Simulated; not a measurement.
**ZnO (P6_3mc): P_O, q = +1**

How does the lattice of ZnO (P6_3mc) respond to P_O at charge +1, and which states lie at the filling edge? The model is a cell of 72 host atoms with 1 O taken out and 1 P put in.

Method: plane-wave PAW DFT, r2SCAN; relaxation and single points of a defect supercell at fixed charge in a uniform background.

## (1) The structure

The cell holds 72 atoms: 36 Zn, 35 O and 1 P. Cell: a = 9.705 Å, b = 9.705 Å, c = 10.424 Å, α = 90.0°, β = 90.0°, γ = 120.0°. It derives from ZnO (space group P6_3mc). Nearest the centre at fractional (0.556, 0.444, 0.440): P35 at 0.00 Å, Zn30 at 1.97 Å, Zn62 at 1.97 Å, Zn38 at 1.97 Å, Zn33 at 1.98 Å, O32 at 3.21 Å, O28 at 3.21 Å, O64 at 3.21 Å. The cell carries charge +1.

The host's dielectric constants go in as inputs: (5.30, 5.30, 5.34) for the electrons alone, (10.07, 10.07, 10.93) with the ions, from a response run on this crystal (DFPT, PBEsol) at that run's own cell.

The cell's shortest repeat is 9.7 Å.

## (2) Relaxing the atoms, r2SCAN

Random displacements of about 0.05 Å break the site symmetry at the start, so that the relaxation can reach a distorted minimum if there is one. Forces are taken at one point at (¼, ¼, ¼). The cell holds 1 electron fewer than the neutral one, with a uniform background that keeps it neutral on the whole.

The input, qp1.relax/input.yaml:

```yaml
crystal:
  lattice:
    - [9.70468648, 0.0, 0.0]
    - [-4.85234324, 8.40450503, 0.0]
    - [0.0, 0.0, 10.424417]
  atoms:
    - { symbol: Zn, position: [0.22222222, 0.11111111, 0.25020876] }
    - { symbol: Zn, position: [0.11111111, 0.22222222, 0.00020876] }
    - { symbol: O, position: [0.22222222, 0.11111111, 0.43994624] }
    - { symbol: O, position: [0.11111111, 0.22222222, 0.18994624] }
    - { symbol: Zn, position: [0.22222222, 0.11111111, 0.75020876] }
    - { symbol: Zn, position: [0.11111111, 0.22222222, 0.50020876] }
    - { symbol: O, position: [0.22222222, 0.11111111, 0.93994624] }
    - { symbol: O, position: [0.11111111, 0.22222222, 0.68994624] }
    - { symbol: Zn, position: [0.22222222, 0.44444444, 0.25020876] }
    - { symbol: Zn, position: [0.11111111, 0.55555556, 0.00020876] }
    - { symbol: O, position: [0.22222222, 0.44444444, 0.43994624] }
    - { symbol: O, position: [0.11111111, 0.55555556, 0.18994624] }
    - { symbol: Zn, position: [0.22222222, 0.44444444, 0.75020876] }
    - { symbol: Zn, position: [0.11111111, 0.55555556, 0.50020876] }
    - { symbol: O, position: [0.22222222, 0.44444444, 0.93994624] }
    - { symbol: O, position: [0.11111111, 0.55555556, 0.68994624] }
    - { symbol: Zn, position: [0.22222222, 0.77777778, 0.25020876] }
    - { symbol: Zn, position: [0.11111111, 0.88888889, 0.00020876] }
    - { symbol: O, position: [0.22222222, 0.77777778, 0.43994624] }
    - { symbol: O, position: [0.11111111, 0.88888889, 0.18994624] }
    - { symbol: Zn, position: [0.22222222, 0.77777778, 0.75020876] }
    - { symbol: Zn, position: [0.11111111, 0.88888889, 0.50020876] }
    - { symbol: O, position: [0.22222222, 0.77777778, 0.93994624] }
    - { symbol: O, position: [0.11111111, 0.88888889, 0.68994624] }
    - { symbol: Zn, position: [0.55555556, 0.11111111, 0.25020876] }
    - { symbol: Zn, position: [0.44444444, 0.22222222, 0.00020876] }
    - { symbol: O, position: [0.55555556, 0.11111111, 0.43994624] }
    - { symbol: O, position: [0.44444444, 0.22222222, 0.18994624] }
    - { symbol: Zn, position: [0.55555556, 0.11111111, 0.75020876] }
    - { symbol: Zn, position: [0.44444444, 0.22222222, 0.50020876] }
    - { symbol: O, position: [0.55555556, 0.11111111, 0.93994624] }
    - { symbol: O, position: [0.44444444, 0.22222222, 0.68994624] }
    - { symbol: Zn, position: [0.55555556, 0.44444444, 0.25020876] }
    - { symbol: Zn, position: [0.44444444, 0.55555556, 0.00020876] }
    - { symbol: P, position: [0.55555556, 0.44444444, 0.43994624] }
    - { symbol: O, position: [0.44444444, 0.55555556, 0.18994624] }
    - { symbol: Zn, position: [0.55555556, 0.44444444, 0.75020876] }
    - { symbol: Zn, position: [0.44444444, 0.55555556, 0.50020876] }
    - { symbol: O, position: [0.55555556, 0.44444444, 0.93994624] }
    - { symbol: O, position: [0.44444444, 0.55555556, 0.68994624] }
    - { symbol: Zn, position: [0.55555556, 0.77777778, 0.25020876] }
    - { symbol: Zn, position: [0.44444444, 0.88888889, 0.00020876] }
    - { symbol: O, position: [0.55555556, 0.77777778, 0.43994624] }
    - { symbol: O, position: [0.44444444, 0.88888889, 0.18994624] }
    - { symbol: Zn, position: [0.55555556, 0.77777778, 0.75020876] }
    - { symbol: Zn, position: [0.44444444, 0.88888889, 0.50020876] }
    - { symbol: O, position: [0.55555556, 0.77777778, 0.93994624] }
    - { symbol: O, position: [0.44444444, 0.88888889, 0.68994624] }
    - { symbol: Zn, position: [0.88888889, 0.11111111, 0.25020876] }
    - { symbol: Zn, position: [0.77777778, 0.22222222, 0.00020876] }
    - { symbol: O, position: [0.88888889, 0.11111111, 0.43994624] }
    - { symbol: O, position: [0.77777778, 0.22222222, 0.18994624] }
    - { symbol: Zn, position: [0.88888889, 0.11111111, 0.75020876] }
    - { symbol: Zn, position: [0.77777778, 0.22222222, 0.50020876] }
    - { symbol: O, position: [0.88888889, 0.11111111, 0.93994624] }
    - { symbol: O, position: [0.77777778, 0.22222222, 0.68994624] }
    - { symbol: Zn, position: [0.88888889, 0.44444444, 0.25020876] }
    - { symbol: Zn, position: [0.77777778, 0.55555556, 0.00020876] }
    - { symbol: O, position: [0.88888889, 0.44444444, 0.43994624] }
    - { symbol: O, position: [0.77777778, 0.55555556, 0.18994624] }
    - { symbol: Zn, position: [0.88888889, 0.44444444, 0.75020876] }
    - { symbol: Zn, position: [0.77777778, 0.55555556, 0.50020876] }
    - { symbol: O, position: [0.88888889, 0.44444444, 0.93994624] }
    - { symbol: O, position: [0.77777778, 0.55555556, 0.68994624] }
    - { symbol: Zn, position: [0.88888889, 0.77777778, 0.25020876] }
    - { symbol: Zn, position: [0.77777778, 0.88888889, 0.00020876] }
    - { symbol: O, position: [0.88888889, 0.77777778, 0.43994624] }
    - { symbol: O, position: [0.77777778, 0.88888889, 0.18994624] }
    - { symbol: Zn, position: [0.88888889, 0.77777778, 0.75020876] }
    - { symbol: Zn, position: [0.77777778, 0.88888889, 0.50020876] }
    - { symbol: O, position: [0.88888889, 0.77777778, 0.93994624] }
    - { symbol: O, position: [0.77777778, 0.88888889, 0.68994624] }
  host:
    repeats: [3, 3, 2]
    atoms:
      - { symbol: Zn, position: [0.66666667, 0.33333333, 0.50041752] }
      - { symbol: Zn, position: [0.33333333, 0.66666667, 0.00041752] }
      - { symbol: O, position: [0.66666667, 0.33333333, 0.87989248] }
      - { symbol: O, position: [0.33333333, 0.66666667, 0.37989248] }
total_charge: 1
basis:
  ecutwfc: 500
  xc_grid: 2
hamiltonian:
  xc: r2scan
  pseudopotentials: { kind: paw, paw: { folder: soft_1 } }
kpoints:
  mp_grid: { grid: [1, 1, 1], shift: [0.25, 0.25, 0.25] }
scf:
  occupations: { method: fixed }
  max_iter: 60
output:
  forces: true
  charged_corrections:
    epsilon: [5.3, 5.3, 5.34]
    static_epsilon: [10.07, 10.07, 10.93]
    defect_position: [0.555556, 0.444444, 0.439946]
relax:
  f_tol: 0.02
  max_steps: 80
  random_displacement: { amplitude: 0.05, seed: 9656 }
checkpoint:
  write: "../qp1.relax.run"
  compress: false
  write_wavefunctions: true
  write_every: 100000
```

Started as:

```bash
dft run input.yaml --threads 8 --pin off --max-ram 15073MiB --backend cpu --events-out ev --progress --plain --runs-dir out
```

Numbers of over 12 decimals in the logs are rounded to 6 here.

The program printed:

```text
[... repeated set-up lines and file paths are left out, and long positions are rounded to six places ...]
Engine: dft, aarch64-unknown-linux-gnu
Pseudopotentials: kind: paw
Pseudopotential: Zn, paw, valence charge 12, recommended cutoff 500 eV (meta_gga), soft_1/Zn.paw
Pseudopotential: O, paw, valence charge 6, recommended cutoff 500 eV (meta_gga), soft_1/O.paw
Pseudopotential: P, paw, valence charge 5, recommended cutoff 500 eV (meta_gga), soft_1/P.paw
Functional definition: r2SCAN
  parameter k0 = 0.174
  parameter k1 = 0.065
  parameter a1 = 4.9479
  exchange = r2scan_x(k0 = k0, k1 = k1, a1 = a1)
  correlation = r2scan_c
Crystal: 72 atoms, lattice volume = 850.248 Å³
Basis set: ecut = 500 eV, 21561 PW (Γ), exchange–correlation on 144×144×160 points (8 copies of the dense FFT grid, shifted against one another)
Bands: 395, of which v1, the nominal top of the filled ones, is band 323 counted from 1 (322 counted from 0)
Symmetry: 1 space group operations
k-points: 1
Non-local potential: Zn, projectors of the file, l = 0: 2, l = 1: 2, l = 2: 3, l = 3: 1
Non-local potential: O, projectors of the file, l = 0: 2, l = 1: 2, l = 2: 1
Non-local potential: P, projectors of the file, l = 0: 2, l = 1: 2, l = 2: 1
PAW form: soft (Blöchl's): semilocal exchange-correlation on the pseudo side does not see the compensation charge
PAW frozen core: Zn, regenerated for the run's functional (the file was generated under x = pbe(κ = 0.804, μ = 0.219515), c = pbe(β = 0.066725))
PAW frozen core: O, regenerated for the run's functional (the file was generated under x = pbe(κ = 0.804, μ = 0.219515), c = pbe(β = 0.066725))
PAW frozen core: P, regenerated for the run's functional (the file was generated under x = pbe(κ = 0.804, μ = 0.219515), c = pbe(β = 0.066725))
PAW one-centre angular grid: Zn, 590 points (default); XC on 160 Gauss nodes
PAW one-centre angular grid: O, 302 points (default); XC on 160 Gauss nodes
PAW one-centre angular grid: P, 302 points (default); XC on 160 Gauss nodes
Initial density: superposition of atomic densities (chi_scale 0.1, normalization cell, long waves kept (reshape's long-wave potential 0.46 eV rms))
Initial wavefunctions: pseudopotential atomic-orbital guess
Functional: x = r2scan, c = r2scan; τ floored in thin density (d = 2e-4 eV/Å³)
SCF iter   1: F=—  HF=-140433.716792 eV  |F-HF|=—  |Δ(HF+E_count)|=         —  Δρ=1.29e-1  dr2=9.48e1  dr2_τ=1.50e0  ethr=3.10e-3  ⟨swp⟩=5.0  Hψ=1652  notcnv=0  defer=70
preconditioner: auto → Resta (q_TF=auto, 2.606 Å⁻¹)  ε∞=5.8  [insulator: Δε(μ)=0.091 eV  Ē_g=14.763 eV  n_scr=242 (ndim 8)  ℏωp=32.4 eV  f_vac=0.000  ε∞_Penn≈5.8]
SCF iter   2: F=—  HF=-140411.355734 eV  |F-HF|=—  |Δ(HF+E_count)|=    2.24e1  Δρ=3.40e-2  dr2=1.19e1  dr2_τ=4.96e-1  ethr=3.10e-3  ⟨swp⟩=3.0  Hψ=728  notcnv=0  defer=70
SCF iter   3: F=—  HF=-140409.886102 eV  |F-HF|=—  |Δ(HF+E_count)|=    1.47e0  Δρ=2.64e-2  dr2=5.54e0  dr2_τ=1.96e-1  ethr=1.85e-3  ⟨swp⟩=3.0  Hψ=723  notcnv=0  defer=70
SCF iter   4: F=—  HF=-140410.081937 eV  |F-HF|=—  |Δ(HF+E_count)|=   1.96e-1  Δρ=2.03e-2  dr2=3.64e0  dr2_τ=2.46e-1  ethr=8.57e-4  ⟨swp⟩=3.0  Hψ=632  notcnv=0  defer=70
SCF iter   5: F=—  HF=-140409.659877 eV  |F-HF|=—  |Δ(HF+E_count)|=   4.22e-1  Δρ=8.21e-3  dr2=5.35e-1  dr2_τ=1.28e-2  ethr=5.63e-4  ⟨swp⟩=3.0  Hψ=721  notcnv=0  defer=70
SCF iter   6: F=—  HF=-140409.999617 eV  |F-HF|=—  |Δ(HF+E_count)|=   3.40e-1  Δρ=1.24e-2  dr2=1.65e0  dr2_τ=5.08e-2  ethr=8.28e-5  ⟨swp⟩=4.0  Hψ=658  notcnv=0  defer=70  recentre
SCF iter   7: F=—  HF=-140409.844870 eV  |F-HF|=—  |Δ(HF+E_count)|=   1.55e-1  Δρ=8.68e-3  dr2=8.84e-1  dr2_τ=2.19e-2  ethr=8.28e-5  ⟨swp⟩=3.0  Hψ=656  notcnv=0  defer=70
SCF iter   8: F=—  HF=-140409.811020 eV  |F-HF|=—  |Δ(HF+E_count)|=   3.39e-2  Δρ=5.97e-3  dr2=3.59e-1  dr2_τ=1.19e-2  ethr=8.28e-5  ⟨swp⟩=3.0  Hψ=722  notcnv=0  defer=69
SCF iter   9: F=—  HF=-140409.811621 eV  |F-HF|=—  |Δ(HF+E_count)|=   6.01e-4  Δρ=6.25e-3  dr2=5.18e-1  dr2_τ=8.03e-3  ethr=5.56e-5  ⟨swp⟩=2.0  Hψ=331  notcnv=0  defer=69
SCF iter  10: F=—  HF=-140409.800239 eV  |F-HF|=—  |Δ(HF+E_count)|=   1.14e-2  Δρ=4.96e-3  dr2=3.03e-1  dr2_τ=9.02e-3  ethr=5.56e-5  ⟨swp⟩=2.0  Hψ=331  notcnv=0  defer=65
[...]
SCF iter  51: F=—  HF=-140409.797932 eV  |F-HF|=—  |Δ(HF+E_count)|=   1.99e-5  Δρ=5.63e-3  dr2=4.14e-1  dr2_τ=7.08e-3  ethr=5.53e-7  ⟨swp⟩=1.0  Hψ=330  notcnv=0  defer=65
SCF iter  52: F=—  HF=-140409.797863 eV  |F-HF|=—  |Δ(HF+E_count)|=   6.82e-5  Δρ=3.99e-3  dr2=2.10e-1  dr2_τ=3.52e-3  ethr=5.53e-7  ⟨swp⟩=1.0  Hψ=330  notcnv=0  defer=65
SCF iter  53: F=—  HF=-140409.797864 eV  |F-HF|=—  |Δ(HF+E_count)|=   4.34e-7  Δρ=3.46e-3  dr2=1.57e-1  dr2_τ=2.63e-3  ethr=5.53e-7  ⟨swp⟩=1.0  Hψ=330  notcnv=0  defer=65
SCF iter  54: F=—  HF=-140409.797841 eV  |F-HF|=—  |Δ(HF+E_count)|=   2.30e-5  Δρ=4.94e-4  dr2=2.27e-3  dr2_τ=4.43e-5  ethr=5.53e-7  ⟨swp⟩=1.0  Hψ=330  notcnv=0  defer=65
SCF iter  55: F=—  HF=-140409.797878 eV  |F-HF|=—  |Δ(HF+E_count)|=   3.72e-5  Δρ=7.85e-3  dr2=7.98e-1  dr2_τ=1.33e-2  ethr=3.51e-7  ⟨swp⟩=1.0  Hψ=330  notcnv=0  defer=65  recentre
SCF iter  56: F=—  HF=-140409.797845 eV  |F-HF|=—  |Δ(HF+E_count)|=   3.25e-5  Δρ=6.97e-3  dr2=6.45e-1  dr2_τ=1.08e-2  ethr=3.51e-7  ⟨swp⟩=1.0  Hψ=330  notcnv=0  defer=65
SCF iter  57: F=—  HF=-140409.797846 eV  |F-HF|=—  |Δ(HF+E_count)|=   2.22e-7  Δρ=7.74e-4  dr2=6.32e-3  dr2_τ=1.12e-4  ethr=3.51e-7  ⟨swp⟩=1.0  Hψ=330  notcnv=0  defer=65
SCF iter  58: F=—  HF=-140409.797969 eV  |F-HF|=—  |Δ(HF+E_count)|=   1.23e-4  Δρ=7.51e-3  dr2=7.32e-1  dr2_τ=1.22e-2  ethr=3.51e-7  ⟨swp⟩=1.0  Hψ=729  notcnv=0  recentre
SCF iter  59: F=—  HF=-140409.797835 eV  |F-HF|=—  |Δ(HF+E_count)|=   1.34e-4  Δρ=1.20e-3  dr2=1.74e-2  dr2_τ=2.92e-4  ethr=3.51e-7  ⟨swp⟩=1.0  Hψ=729  notcnv=0
SCF iter  60: F=—  HF=-140409.797888 eV  |F-HF|=—  |Δ(HF+E_count)|=   5.33e-5  Δρ=5.62e-3  dr2=3.98e-1  dr2_τ=6.70e-3  ethr=3.51e-7  ⟨swp⟩=1.0  Hψ=729  notcnv=0  recentre
Error: did not converge after 60 iterations: dr2 = 3.98e-1 (threshold 1.00e-5), under the density mixer `msr1`, which `scf.mixing.algorithm: auto` chose by the deck's other keys (type `scf.mixing.algorithm: msr1` to keep it); [...]
```

Elapsed: 74 s, on 8 threads of Arm Neoverse V1, shared host; peak memory 2.5 GiB.

Reading the cycles: dr2 is the Hartree energy of the density residual (eV), the measure of convergence; HF is the Harris–Foulkes estimate of the energy, which meets the free energy F at convergence.

Residual by cycle:

cycle, log10 residual and a bar from the least value:
```
        1        2.0 ##############################
        6        0.2 ##################
       12       -0.1 ################
       17       -0.7 ############
       22       -1.3 ########
       28       -2.1 ##
       33       -2.4 
       39       -2.4 
       44       -1.2 #########
       49       -2.2 ##
       55       -0.1 ################
       60       -0.4 ##############
```

No converged result was reached; the numbers in the log don't describe the system.

After 60 cycles the residual stands at 0.40, against 0.13 at cycle 31 and a least value of 0.0023. The cap of 60 cycles in the input ended the loop.

The program's message: “Error: did not converge after 60 iterations: dr2 = 3.98e-1 (threshold 1.00e-5), under the density mixer `msr1`, which `scf.mixing.algorithm: auto` chose by the deck's other keys (type `scf.mixing.algo …”

(Part 1 of 3 ends here.)

[Logs are printed without paths, hosts, clocks, repeated set-up lines and the standing remarks that a program may print on its own settings, such as how far it seeks lower states.]

[Hosts, paths, dates, database ids (printed as entryN), source tags and the programs' standing remarks are cut or masked in the printed files.]

[A defect's name tells the site on which it was built; relaxed atoms can leave that site.]

[For some hosts the program warned that the k-mesh of the response run may be too coarse for force constants and the static dielectric constant; such warnings are not shown here.]
